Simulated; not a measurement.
# The hydrogen on a lattice site H_C in SiC (F-43m) at charge +1

One charge state (+1) of a hydrogen on a lattice site in SiC (F-43m), run in a cell of 54 host atoms with 1 C taken out and 1 H put in.

Method: plane-wave PAW DFT, r2SCAN; relaxation and single points of a defect supercell at fixed charge in a uniform background.

## (1) Starting point

The cell holds 54 atoms: 27 Si, 26 C and 1 H. Its edges and angles: a = 9.242 Å, b = 9.242 Å, c = 9.242 Å, α = 60.0°, β = 60.0°, γ = 60.0°. It derives from SiC (space group F-43m). Nearest the centre at fractional (0.417, 0.417, 0.417): H28 at 0.00 Å, Si29 at 1.89 Å, Si33 at 1.89 Å, Si45 at 1.89 Å, Si27 at 1.89 Å, C46 at 3.08 Å, C34 at 3.08 Å, C16 at 3.08 Å. The cell carries charge +1.

The host's dielectric constants go in as inputs: 7.06 for the electrons alone, 10.43 with the ions, computed on the host (DFPT, PBEsol, on the r2SCAN cell), and a cell off the functional's own equilibrium shifts the ionic part.

The cell's shortest repeat is 9.2 Å.

## (2) Geometry, r2SCAN

Random displacements of about 0.05 Å break the site symmetry at the start, so that the relaxation can reach a distorted minimum if there is one. Forces are taken on a 2×2×2 shifted mesh. The cell holds 1 electron fewer than the neutral one, with a uniform background that keeps it neutral on the whole.

Input file qp1.relax/input.yaml:

```yaml
crystal:
  lattice:
    - [0.0, 6.53488873, 6.53488873]
    - [6.53488873, 0.0, 6.53488873]
    - [6.53488873, 6.53488873, 0.0]
  atoms:
    - { symbol: Si, position: [0.0, 0.0, 0.0] }
    - { symbol: C, position: [0.08333333, 0.08333333, 0.08333333] }
    - { symbol: Si, position: [0.0, 0.0, 0.33333333] }
    - { symbol: C, position: [0.08333333, 0.08333333, 0.41666667] }
    - { symbol: Si, position: [0.0, 0.0, 0.66666667] }
    - { symbol: C, position: [0.08333333, 0.08333333, 0.75] }
    - { symbol: Si, position: [0.0, 0.33333333, 0.0] }
    - { symbol: C, position: [0.08333333, 0.41666667, 0.08333333] }
    - { symbol: Si, position: [0.0, 0.33333333, 0.33333333] }
    - { symbol: C, position: [0.08333333, 0.41666667, 0.41666667] }
    - { symbol: Si, position: [0.0, 0.33333333, 0.66666667] }
    - { symbol: C, position: [0.08333333, 0.41666667, 0.75] }
    - { symbol: Si, position: [0.0, 0.66666667, 0.0] }
    - { symbol: C, position: [0.08333333, 0.75, 0.08333333] }
    - { symbol: Si, position: [0.0, 0.66666667, 0.33333333] }
    - { symbol: C, position: [0.08333333, 0.75, 0.41666667] }
    - { symbol: Si, position: [0.0, 0.66666667, 0.66666667] }
    - { symbol: C, position: [0.08333333, 0.75, 0.75] }
    - { symbol: Si, position: [0.33333333, 0.0, 0.0] }
    - { symbol: C, position: [0.41666667, 0.08333333, 0.08333333] }
    - { symbol: Si, position: [0.33333333, 0.0, 0.33333333] }
    - { symbol: C, position: [0.41666667, 0.08333333, 0.41666667] }
    - { symbol: Si, position: [0.33333333, 0.0, 0.66666667] }
    - { symbol: C, position: [0.41666667, 0.08333333, 0.75] }
    - { symbol: Si, position: [0.33333333, 0.33333333, 0.0] }
    - { symbol: C, position: [0.41666667, 0.41666667, 0.08333333] }
    - { symbol: Si, position: [0.33333333, 0.33333333, 0.33333333] }
    - { symbol: H, position: [0.41666667, 0.41666667, 0.41666667] }
    - { symbol: Si, position: [0.33333333, 0.33333333, 0.66666667] }
    - { symbol: C, position: [0.41666667, 0.41666667, 0.75] }
    - { symbol: Si, position: [0.33333333, 0.66666667, 0.0] }
    - { symbol: C, position: [0.41666667, 0.75, 0.08333333] }
    - { symbol: Si, position: [0.33333333, 0.66666667, 0.33333333] }
    - { symbol: C, position: [0.41666667, 0.75, 0.41666667] }
    - { symbol: Si, position: [0.33333333, 0.66666667, 0.66666667] }
    - { symbol: C, position: [0.41666667, 0.75, 0.75] }
    - { symbol: Si, position: [0.66666667, 0.0, 0.0] }
    - { symbol: C, position: [0.75, 0.08333333, 0.08333333] }
    - { symbol: Si, position: [0.66666667, 0.0, 0.33333333] }
    - { symbol: C, position: [0.75, 0.08333333, 0.41666667] }
    - { symbol: Si, position: [0.66666667, 0.0, 0.66666667] }
    - { symbol: C, position: [0.75, 0.08333333, 0.75] }
    - { symbol: Si, position: [0.66666667, 0.33333333, 0.0] }
    - { symbol: C, position: [0.75, 0.41666667, 0.08333333] }
    - { symbol: Si, position: [0.66666667, 0.33333333, 0.33333333] }
    - { symbol: C, position: [0.75, 0.41666667, 0.41666667] }
    - { symbol: Si, position: [0.66666667, 0.33333333, 0.66666667] }
    - { symbol: C, position: [0.75, 0.41666667, 0.75] }
    - { symbol: Si, position: [0.66666667, 0.66666667, 0.0] }
    - { symbol: C, position: [0.75, 0.75, 0.08333333] }
    - { symbol: Si, position: [0.66666667, 0.66666667, 0.33333333] }
    - { symbol: C, position: [0.75, 0.75, 0.41666667] }
    - { symbol: Si, position: [0.66666667, 0.66666667, 0.66666667] }
    - { symbol: C, position: [0.75, 0.75, 0.75] }
  host:
    repeats: [3, 3, 3]
    atoms:
      - { symbol: Si, position: [0.0, 0.0, 0.0] }
      - { symbol: C, position: [0.25, 0.25, 0.25] }
total_charge: 1
basis:
  ecutwfc: 500
  xc_grid: 2
hamiltonian:
  xc: r2scan
  pseudopotentials: { kind: paw, paw: { folder: soft_1 } }
kpoints:
  mp_grid: { grid: [2, 2, 2], shift: [0.5, 0.5, 0.5] }
scf:
  occupations: { method: fixed }
  max_iter: 100
output:
  forces: true
  charged_corrections:
    epsilon: 7.06
    static_epsilon: 10.43
    defect_position: [0.416667, 0.416667, 0.416667]
relax:
  f_tol: 0.02
  max_steps: 80
  random_displacement: { amplitude: 0.05, seed: 8311 }
checkpoint:
  write: "../qp1.relax.run"
  compress: false
  write_wavefunctions: true
  write_every: 100000
```

Launch:

```sh
dft run input.yaml --threads 4 --pin off --max-ram 7536MiB --backend cpu --events-out ev --progress --plain --runs-dir out
```

Numbers of over 12 decimals in the logs are rounded to 6 here.

What it wrote:

```text
[... repeated set-up lines and file paths are left out, and long positions are rounded to six places ...]
Engine: dft, x86_64-unknown-linux-gnu
Pseudopotentials: kind: paw
Pseudopotential: Si, paw, valence charge 4, recommended cutoff 500 eV (meta_gga), soft_1/Si.paw
Pseudopotential: C, paw, valence charge 4, recommended cutoff 500 eV (meta_gga), soft_1/C.paw
Pseudopotential: H, paw, valence charge 1, recommended cutoff 500 eV (meta_gga), soft_1/H.paw
Functional definition: r2SCAN
  parameter k0 = 0.174
  parameter k1 = 0.065
  parameter a1 = 4.9479
  exchange = r2scan_x(k0 = k0, k1 = k1, a1 = a1)
  correlation = r2scan_c
Crystal: 54 atoms, lattice volume = 558.142 Å³
Basis set: ecut = 500 eV, 14163 PW (Γ), exchange–correlation on 144×144×144 points (8 copies of the dense FFT grid, shifted against one another)
Bands: 160, of which v1, the nominal top of the filled ones, is band 106 counted from 1 (105 counted from 0)
Symmetry: 1 space group operations
k-points: 4 of 8 (time reversal used)
Non-local potential: Si, projectors of the file, l = 0: 2, l = 1: 2, l = 2: 1
Non-local potential: C, projectors of the file, l = 0: 2, l = 1: 2, l = 2: 1
Non-local potential: H, projectors of the file, l = 0: 2, l = 1: 1
PAW form: soft (Blöchl's): semilocal exchange-correlation on the pseudo side does not see the compensation charge
PAW frozen core: Si, regenerated for the run's functional (the file was generated under x = pbe(κ = 0.804, μ = 0.219515), c = pbe(β = 0.066725))
PAW frozen core: C, regenerated for the run's functional (the file was generated under x = pbe(κ = 0.804, μ = 0.219515), c = pbe(β = 0.066725))
PAW one-centre angular grid: Si, 302 points (default); XC on 160 Gauss nodes
PAW one-centre angular grid: C, 302 points (default); XC on 219 of its mesh's 2255 points in the sphere
PAW one-centre angular grid: H, 302 points (default); XC on 160 Gauss nodes
Initial density: superposition of atomic densities (chi_scale 0.1, normalization cell, long waves kept (reshape's long-wave potential 0.09 eV rms))
Initial wavefunctions: pseudopotential atomic-orbital guess
Functional: x = r2scan, c = r2scan; τ floored in thin density (d = 2e-4 eV/Å³)
SCF iter   1: F=—  HF=-23863.794248 eV  |F-HF|=—  |Δ(HF+E_count)|=         —  Δρ=1.33e-1  dr2=1.25e2  dr2_τ=1.36e1  ethr=3.10e-3  ⟨swp⟩=4.0  Hψ=2237  notcnv=0  defer=208
preconditioner: auto → Resta (q_TF=auto, 2.322 Å⁻¹)  ε∞=3.9  [insulator: Δε(μ)=0.046 eV  Ē_g=13.460 eV  n_scr=112 (ndim 8)  ℏωp=22.9 eV  f_vac=0.000  ε∞_Penn≈3.9]
SCF iter   2: F=—  HF=-23832.451839 eV  |F-HF|=—  |Δ(HF+E_count)|=    3.13e1  Δρ=4.84e-2  dr2=1.22e1  dr2_τ=1.46e0  ethr=3.10e-3  ⟨swp⟩=4.0  Hψ=1370  notcnv=0  defer=208
SCF iter   3: F=—  HF=-23833.178412 eV  |F-HF|=—  |Δ(HF+E_count)|=   7.27e-1  Δρ=1.88e-2  dr2=1.30e0  dr2_τ=4.21e-2  ethr=3.10e-3  ⟨swp⟩=3.0  Hψ=1021  notcnv=0  defer=208
SCF iter   4: F=—  HF=-23833.444494 eV  |F-HF|=—  |Δ(HF+E_count)|=   2.66e-1  Δρ=1.74e-3  dr2=1.29e-2  dr2_τ=1.62e-3  ethr=6.14e-4  ⟨swp⟩=2.5  Hψ=833  notcnv=0  defer=208
SCF iter   5: F=—  HF=-23833.447420 eV  |F-HF|=—  |Δ(HF+E_count)|=   2.93e-3  Δρ=5.31e-4  dr2=2.03e-3  dr2_τ=2.36e-4  ethr=6.06e-6  ⟨swp⟩=2.5  Hψ=871  notcnv=0  defer=208
SCF iter   6: F=—  HF=-23833.447166 eV  |F-HF|=—  |Δ(HF+E_count)|=   2.53e-4  Δρ=1.42e-4  dr2=1.18e-4  dr2_τ=8.80e-6  ethr=9.57e-7  ⟨swp⟩=2.2  Hψ=922  notcnv=0  defer=208
SCF iter   7: F=—  HF=-23833.447195 eV  |F-HF|=—  |Δ(HF+E_count)|=   2.85e-5  Δρ=3.82e-5  dr2=1.02e-5  dr2_τ=7.20e-7  ethr=5.56e-8  ⟨swp⟩=2.0  Hψ=859  notcnv=0  defer=208
SCF iter   8: F=-23833.447196 eV  HF=-23833.447196 eV  |F-HF|=4.28e-7  |Δ(HF+E_count)|=   1.35e-6  Δρ=1.18e-5  dr2=1.07e-6  dr2_τ=1.07e-7  ethr=4.72e-9  ⟨swp⟩=4.0  Hψ=1820  notcnv=0
SCF 1 converged in 8 iterations: F = -23833.447196 eV  dr2 = 1.07e-6
  greatest PAW one-centre occupation: 0.668 electrons in one spin orbital (limit 2), on the C atom at site 23 (counted from 0), in its partial waves of l = 0
relax step   1: F+E_penalty+E_count = -23833.44719552 eV  Δ(F+E_penalty+E_count) = +0.000e0 eV  max|allowed force component| = 2.243e0 eV/Å  Δτ_max = 0.0000 Å  (8 SCF iters, dr2 threshold 1.00e-5 eV, accepted)
[... the SCF cycles and remarks between the steps are left out from here to the last step ...]
relax step   2: F+E_penalty+E_count = -23834.95602584 eV  Δ(F+E_penalty+E_count) = -1.509e0 eV  max|allowed force component| = 1.169e0 eV/Å  Δτ_max = 0.1512 Å  (6 SCF iters, dr2 threshold 1.00e-4 eV, accepted)
relax step   3: F+E_penalty+E_count = -23835.38101247 eV  Δ(F+E_penalty+E_count) = -4.250e-1 eV  max|allowed force component| = 2.940e-1 eV/Å  Δτ_max = 0.0514 Å  (5 SCF iters, dr2 threshold 8.54e-5 eV, accepted)
relax step   4: F+E_penalty+E_count = -23835.44588758 eV  Δ(F+E_penalty+E_count) = -6.488e-2 eV  max|allowed force component| = 5.148e-1 eV/Å  Δτ_max = 0.0868 Å  (5 SCF iters, dr2 threshold 5.47e-6 eV, accepted)
relax step   5: F+E_penalty+E_count = -23835.62284858 eV  Δ(F+E_penalty+E_count) = -1.770e-1 eV  max|allowed force component| = 8.931e-1 eV/Å  Δτ_max = 0.1970 Å  (5 SCF iters, dr2 threshold 1.68e-5 eV, accepted)
relax step   6: F+E_penalty+E_count = -23835.83509993 eV  Δ(F+E_penalty+E_count) = -2.123e-1 eV  max|allowed force component| = 6.541e-1 eV/Å  Δτ_max = 0.1954 Å  (5 SCF iters, dr2 threshold 1.00e-4 eV, accepted)
relax step   7: F+E_penalty+E_count = -23836.06781793 eV  Δ(F+E_penalty+E_count) = -2.327e-1 eV  max|allowed force component| = 4.849e-1 eV/Å  Δτ_max = 0.1922 Å  (5 SCF iters, dr2 threshold 1.00e-4 eV, accepted)
relax step   8: F+E_penalty+E_count = -23836.19673415 eV  Δ(F+E_penalty+E_count) = -1.289e-1 eV  max|allowed force component| = 3.152e-1 eV/Å  Δτ_max = 0.1944 Å  (5 SCF iters, dr2 threshold 1.00e-4 eV, accepted)
relax step   9: F+E_penalty+E_count = -23836.25707044 eV  Δ(F+E_penalty+E_count) = -6.034e-2 eV  max|allowed force component| = 2.106e-1 eV/Å  Δτ_max = 0.1538 Å  (6 SCF iters, dr2 threshold 4.20e-5 eV, accepted)
relax step  10: F+E_penalty+E_count = -23836.26895946 eV  Δ(F+E_penalty+E_count) = -1.189e-2 eV  max|allowed force component| = 9.454e-2 eV/Å  Δτ_max = 0.0236 Å  (4 SCF iters, dr2 threshold 1.87e-5 eV, accepted)
relax step  11: F+E_penalty+E_count = -23836.27140446 eV  Δ(F+E_penalty+E_count) = -2.445e-3 eV  max|allowed force component| = 7.023e-2 eV/Å  Δτ_max = 0.0358 Å  (5 SCF iters, dr2 threshold 1.80e-6 eV, accepted)
relax step  12: F+E_penalty+E_count = -23836.27227358 eV  Δ(F+E_penalty+E_count) = -8.691e-4 eV  max|allowed force component| = 1.776e-2 eV/Å  Δτ_max = 0.0105 Å  (4 SCF iters, dr2 threshold 9.94e-7 eV, accepted)
iter 1 solved again at ethr=3.79e-10 eV; its pass at ethr=3.10e-3 eV (dr2=8.03e-7 eV) is discarded
SCF iter   1: F=—  HF=-23836.272273 eV  |F-HF|=—  |Δ(HF+E_count)|=         —  Δρ=1.33e-5  dr2=8.03e-7  dr2_τ=6.40e-8  ethr=3.79e-10  ⟨swp⟩=1.0  Hψ=1512  notcnv=0  defer=202
SCF iter   2: F=—  HF=-23836.272274 eV  |F-HF|=—  |Δ(HF+E_count)|=   2.56e-7  Δρ=8.04e-6  dr2=2.75e-7  dr2_τ=6.56e-9  ethr=3.79e-10  ⟨swp⟩=2.2  Hψ=793  notcnv=0  defer=202
SCF iter   3: F=-23836.272274 eV  HF=-23836.272274 eV  |F-HF|=3.88e-9  |Δ(HF+E_count)|=   1.96e-7  Δρ=1.95e-6  dr2=2.13e-8  dr2_τ=3.50e-9  ethr=4.72e-11  ⟨swp⟩=5.0  Hψ=1886  notcnv=0
SCF 13 converged in 3 iterations: F = -23836.272274 eV  dr2 = 2.13e-8
relax step  13: F+E_penalty+E_count = -23836.27227377 eV  Δ(F+E_penalty+E_count) = -1.946e-7 eV  max|allowed force component| = 1.781e-2 eV/Å  Δτ_max = 0.0000 Å  (3 SCF iters, accepted)
NSCF: frozen V_eff on 4 k-points
the band table was solved once a step of the walk had ended and its energy, with any forces and stress, was formed, with the checks that follow a solve (3768 applications of the Hamiltonian). They found nothing against the state; [...]
iter 1 solved again at ethr=1.00e-11 eV; its pass at ethr=3.10e-3 eV (dr2=2.13e-8 eV) is discarded
SCF iter   1: F=—  HF=-23836.272274 eV  |F-HF|=—  |Δ(HF+E_count)|=         —  Δρ=1.95e-6  dr2=2.13e-8  dr2_τ=3.50e-9  ethr=1.00e-11  ⟨swp⟩=1.0  Hψ=1776  notcnv=0
SCF iter   2: F=-23836.272274 eV  HF=-23836.272274 eV  |F-HF|=4.44e-9  |Δ(HF+E_count)|=   5.17e-9  Δρ=1.11e-6  dr2=6.27e-9  dr2_τ=1.98e-10  ethr=1.00e-11  ⟨swp⟩=3.0  Hψ=1484  notcnv=0
SCF 14 converged in 2 iterations: F = -23836.272274 eV  dr2 = 6.27e-9
NSCF: frozen V_eff on 4 k-points
the band table was solved once a step of the walk had ended and its energy, with any forces and stress, was formed, with the checks that follow a solve (2413 applications of the Hamiltonian). They found nothing against the state; [...]
SCF converged after 2 iterations
Free energy (F): -23836.272274 eV
Harris-Foulkes:  -23836.272274 eV  (|F-HF|=4.44e-9)
Internal energy: -23836.272274 eV  (E = F + TS)
E sigma→0 (E₀):  -23836.272274 eV
Fermi energy:    9.889414 eV
--- Per-component energies (eV) ---
  E_band       = 651.162038
  E_kinetic    = 3516.577983
  E_local      = -2610.750017  (includes V_loc(G=0)·N_el)
  E_nonlocal   = 1163.253321
  E_hartree    = 897.140163
  E_xc         = -2688.297727
  E_vxc        = -3111.424588  (∫ρ·V_xc dr)
  E_paw        = -16635.814872  (= ΣΔE_a)
  E_vpaw       = -245.172594  (= ΣTr[D̂ρ^β])
  E_aug_tail   = 0.000311  (compensation charges beyond the density's cutoff)
  E_vtau       = 144.397340  (kinetic-family band-sum trace: ∫τ·v_τ [+ j·A + Jᵃ·Aᵃ] dr)
  E_ewald      = -7475.673621
  E_core_change = -2.707815  (= ΣΔE_core)
  E_smearing   = -0.000000  (= −TS)
  E_closure    = 0.000000  (closes the sum)
  E_deformation_potential = 17.914490  (in the stress; not in F)
  Σ components = -23836.272274   (vs F -23836.272274, Δ=0.00e0)
--- Forces (eV/Å), atoms counted from 1 ---
  atom   1  Si     0.00197896     0.00724696    -0.00196518
  atom   2  C      0.00058159    -0.00040422    -0.00038848
  [... 9 atoms left out ...]
  atom  12  C     -0.00398537     0.00492356     0.00165721
  [... 3 atoms left out ...]
  atom  16  C      0.00339560     0.00127645     0.00002438
  [... 10 atoms left out ...]
  atom  27  Si     0.00453560     0.00681921     0.00517243
  atom  28  H     -0.01281310     0.01138252    -0.01562587
  atom  29  Si    -0.00494047    -0.00149390     0.00167008
  atom  30  C     -0.00791133     0.00835434    -0.00641823
  [... 2 atoms left out ...]
  atom  33  Si     0.00979146    -0.00661146     0.01720157
  atom  34  C      0.00357158    -0.00370631     0.00183053
  [... 10 atoms left out ...]
  atom  45  Si    -0.01372120     0.00297957     0.00593763
  atom  46  C     -0.00339657     0.00575426     0.00160124
  [... 8 atoms left out ...]
  max |Σ_I F_I| component: 7.84e-3 eV/Å
--- Charged-cell corrections in eV (Makov–Payne, q = +1.000 e, ε = 10.430) ---
  F (periodic)     = -23836.272274  (uncorrected; the corrections below are reported, never added to it)
  E_corr1          = +0.242156  (monopole, q²α_M/2εL)
  F Makov-Payne    = -23836.030118  (F + E_corr1; no measured alignment; for a localised charge, not one spread in a band: unchecked)
  no potential alignment in this run, which stands beside a crystal: run the host's input off dft write-host-input, and read the two finished runs by dft place-levels (neither reads a slab, a wire or a sheet, whose cell leaves a vacuum)
--- Band table (eV) ---
  k-point 0: bands = ["-6.7621", "-5.6856", "-5.0786", "-5.0148", [... 152 left out ...] "17.8010", "17.8342", "17.8677", "18.1813"]
  k-point 1: bands = ["-6.4088", "-6.0255", "-5.6570", "-5.4003", [... 152 left out ...] "17.7940", "17.8489", "17.9959", "18.0083"]
  [... further k-points left out ...]
--- Relaxed structure (13 steps of the walk, 13 accepted, 0 SCFs on fresh bases) ---
  F+E_penalty+E_count = -23836.27227377 eV   max|allowed force component| = 1.781e-2 eV/Å
  atoms:
    - { symbol: Si, position: [-0.003275, -0.002552, 0.002666] }
    - { symbol: C, position: [0.080903, 0.081677, 0.084924] }
    [... 9 atoms left out ...]
    - { symbol: C, position: [0.075989, 0.414649, 0.752720] }
    [... 3 atoms left out ...]
    - { symbol: C, position: [0.087434, 0.744151, 0.417196] }
    [... 10 atoms left out ...]
    - { symbol: Si, position: [0.322387, 0.323062, 0.352550] }
    - { symbol: H, position: [0.492608, 0.494043, 0.339259] }
    - { symbol: Si, position: [0.322657, 0.323297, 0.667474] }
    - { symbol: C, position: [0.413020, 0.413791, 0.744707] }
    [... 2 atoms left out ...]
    - { symbol: Si, position: [0.335559, 0.686513, 0.322004] }
    - { symbol: C, position: [0.416478, 0.751446, 0.418632] }
    [... 10 atoms left out ...]
    - { symbol: Si, position: [0.685541, 0.336316, 0.322156] }
    - { symbol: C, position: [0.750565, 0.417221, 0.418672] }
    [... 8 atoms left out ...]
```

Wall time 2.8 min (4 threads of Intel Xeon Platinum 8259CL at 2.50GHz (Skylake/Cascade Lake), shared host); peak memory 2.8 GiB.

The steps of the relaxation:

```csv
step,energy less that of the first step (eV),largest force component (eV/Å)
1,0.0000,2.2428
2,-1.5088,1.1689
3,-1.9338,0.2940
4,-1.9987,0.5148
5,-2.1757,0.8931
6,-2.3879,0.6541
7,-2.6206,0.4849
8,-2.7495,0.3152
9,-2.8099,0.2106
10,-2.8218,0.0945
11,-2.8242,0.0702
12,-2.8251,0.0178
13,-2.8251,0.0178
```

The atoms that moved most (Å, from the sites as typed, ahead of the random displacement, the mean shift of all atoms taken out):

```csv
atom,dx,dy,dz,length
H28,-0.001,-0.005,1.009,1.009
Si33,0.055,-0.055,0.151,0.170
Si45,-0.054,0.055,0.150,0.168
Si27,0.058,0.058,-0.132,0.155
Si29,-0.061,-0.060,-0.128,0.154
C26,0.056,0.056,-0.037,0.087
C30,-0.054,-0.054,-0.036,0.084
Si23,-0.015,0.015,-0.068,0.072
```

The largest force component ends at 0.0178 eV/Å, within the tolerance of 0.02 eV/Å. The energy fell by 2.83 eV, counted from the randomly displaced start.

Neighbours of H28 at the end:

```csv
atom,distance (Å)
Si33,1.632
Si45,1.637
C32,2.495
C44,2.498
C34,2.499
C46,2.502
Si27,2.662
Si29,2.662
```

(Continued in part 2 of 2.)

[Logs are printed without paths, hosts, clocks, repeated set-up lines and the standing remarks that a program may print on its own settings, such as how far it seeks lower states.]

[Hosts, paths, dates, database ids (printed as entryN), source tags and the programs' standing remarks are cut or masked in the printed files.]

[A defect's name tells the site on which it was built; relaxed atoms can leave that site.]

[For some hosts the program warned that the k-mesh of the response run may be too coarse for force constants and the static dielectric constant; such warnings are not shown here.]
